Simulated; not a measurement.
# Collinear magnetic orders of GdZnPO

Does GdZnPO prefer parallel or opposed moments?

Program: an electronic-structure code. Level of theory: PBEsol with U = 6 eV on Gd f; plane-wave spin-polarised DFT, collinear, default PAW files, self-consistent single point. Results are calculated unless marked as measured.

## Step 1: Set-up

It takes space group R-3m (No. 166, trigonal). Conventional cell: a = 3.935 Å, b = 3.935 Å, c = 30.653 Å, α = 90.00°, β = 90.00°, γ = 120.00°. Nearest to Gd lie 4 O at 2.30 to 2.35 Å and 3 P at 3.03 Å. Nearest to Zn lie 4 P at 2.39 to 2.57 Å. P has 4 Zn at 2.39 to 2.57 Å and 3 Gd at 3.03 Å nearest. Nearest to O lie 4 Gd at 2.30 to 2.35 Å. Farther neighbours and most contacts between anions are not listed.

## Step 2: Order 1, typed as ferro ++

A self-consistent run from these starting moments shows which magnetic state they lead to.

All moments start parallel, the simplest order.

File input.yaml:

```yaml
crystal:
  lattice:
    - [1.9677440335, 1.1360775474, 10.2175061798]
    - [-1.9677440335, 1.1360775474, 10.2175061798]
    - [0.0, -2.2721550949, 10.2175061798]
  atoms:
    - { symbol: Gd, position: [0.380382, 0.380382, 0.380382], spin: 7.0 }
    - { symbol: Gd, position: [0.619618, 0.619618, 0.619618], spin: 7.0 }
    - { symbol: Zn, position: [0.803722, 0.803722, 0.803722] }
    - { symbol: Zn, position: [0.196278, 0.196278, 0.196278] }
    - { symbol: P, position: [0.112484, 0.112484, 0.112484] }
    - { symbol: P, position: [0.887516, 0.887516, 0.887516] }
    - { symbol: O, position: [0.694708, 0.694708, 0.694708] }
    - { symbol: O, position: [0.305292, 0.305292, 0.305292] }
magnetization:
  spin_polarized: true
kpoints:
  mp_grid: { grid: [10, 10, 10] }
hamiltonian:
  xc: pbesol
  hubbard:
    sites: [{ species: Gd, l: f, u_eff: 6.0 }]
    projectors: ortho-atomic
scf:
  occupations: { method: fermi_dirac, width: 0.1 }
checkpoint:
  write: ground.run
  compress: false
  write_wavefunctions: false
  write_every: 100000
```

Run with:

```bash
$ dft run input.yaml --threads 4 --pin off --max-ram 8192MiB --backend cpu --events-out ev --progress --plain --runs-dir out
```

Then come: start 2: antiferro +−; order 3, typed as antiferro q=(0,0,1/2) +−+−; run 4 (antiferro q=(0,0,1/2) +−−+); ranking. Settings of the main run: cutoff 420 eV, 10×10×10 k-mesh, Fermi-Dirac occupations, smearing width 0.1 eV, start orbitals atoms, PAW set soft 2.

In doubt: couplings from runs with rigid moments are approximate, which bears on exchange couplings and what follows from them.

Q: Predict the largest site moment in that state.

Opposed moments of equal size cancel, so the cell has no net moment. Of the runs that finished, the antiferromagnetic state from the start «antiferro +−» lies lowest, with moments up to 6.86 μB, 1.4 meV a magnetic atom below the next, a ferromagnetic state. The two lowest states lie so close that the mesh, the functional or spin–orbit coupling could swap them.

| Item | Value |
| --- | --- |
| lowest state found | antiferromagnetic (started as antiferro +−) |
| largest site moment in that state | 6.86 μB |
| net moment a cell in that state | 0 μB |
| next state | ferromagnetic, 1.36 meV a magnetic atom higher |

The moments on Gd change by no more than 1 % between the orders, so they keep their size. A coupling run on the lowest state with moments reads a negative rotation (-1.1 meV a cell at q = (0.08, 0.42, -0.17) of its cell, a point of a coarse mesh), so another order, collinear or not, may lie lower; for orders in the ranking the self-consistent energies outweigh this reading. Not in the ranking, since the run did not finish: «antiferro q=(0,0,1/2) +−+−» and «antiferro q=(0,0,1/2) +−−+».

Wall times in the study that this comes from, which may hold more runs than are used here (PBEsol+U, spin-polarised, GdZnPO, 8 atoms, k-mesh 10×10×10, cutoff 420 eV), all on 4 threads of Arm Neoverse V1, shared host:

| run | runs | wall time |
| --- | --- | --- |
| SCF | 2 | 71 s to 1.8 min each |
| SCF, exchange couplings and bands, from a saved state | 1 | 17 min |

Each time is that of one step. Some steps read the files of earlier runs, which need not all be listed here.

[Logs and program files are shortened in this print: banners, set-up blocks, solver, clock and traceback lines can be left out without a mark of their own.]

[Logs are printed without paths, hosts, clocks, repeated set-up lines and the standing remarks that a program may print on its own settings, such as how far it seeks lower states.]

[Hosts, paths, dates, database ids (printed as entryN), source tags and the programs' standing remarks are cut or masked in the printed files.]

[Where a cell is said to come from a database of computed structures, the database is the Materials Project.]
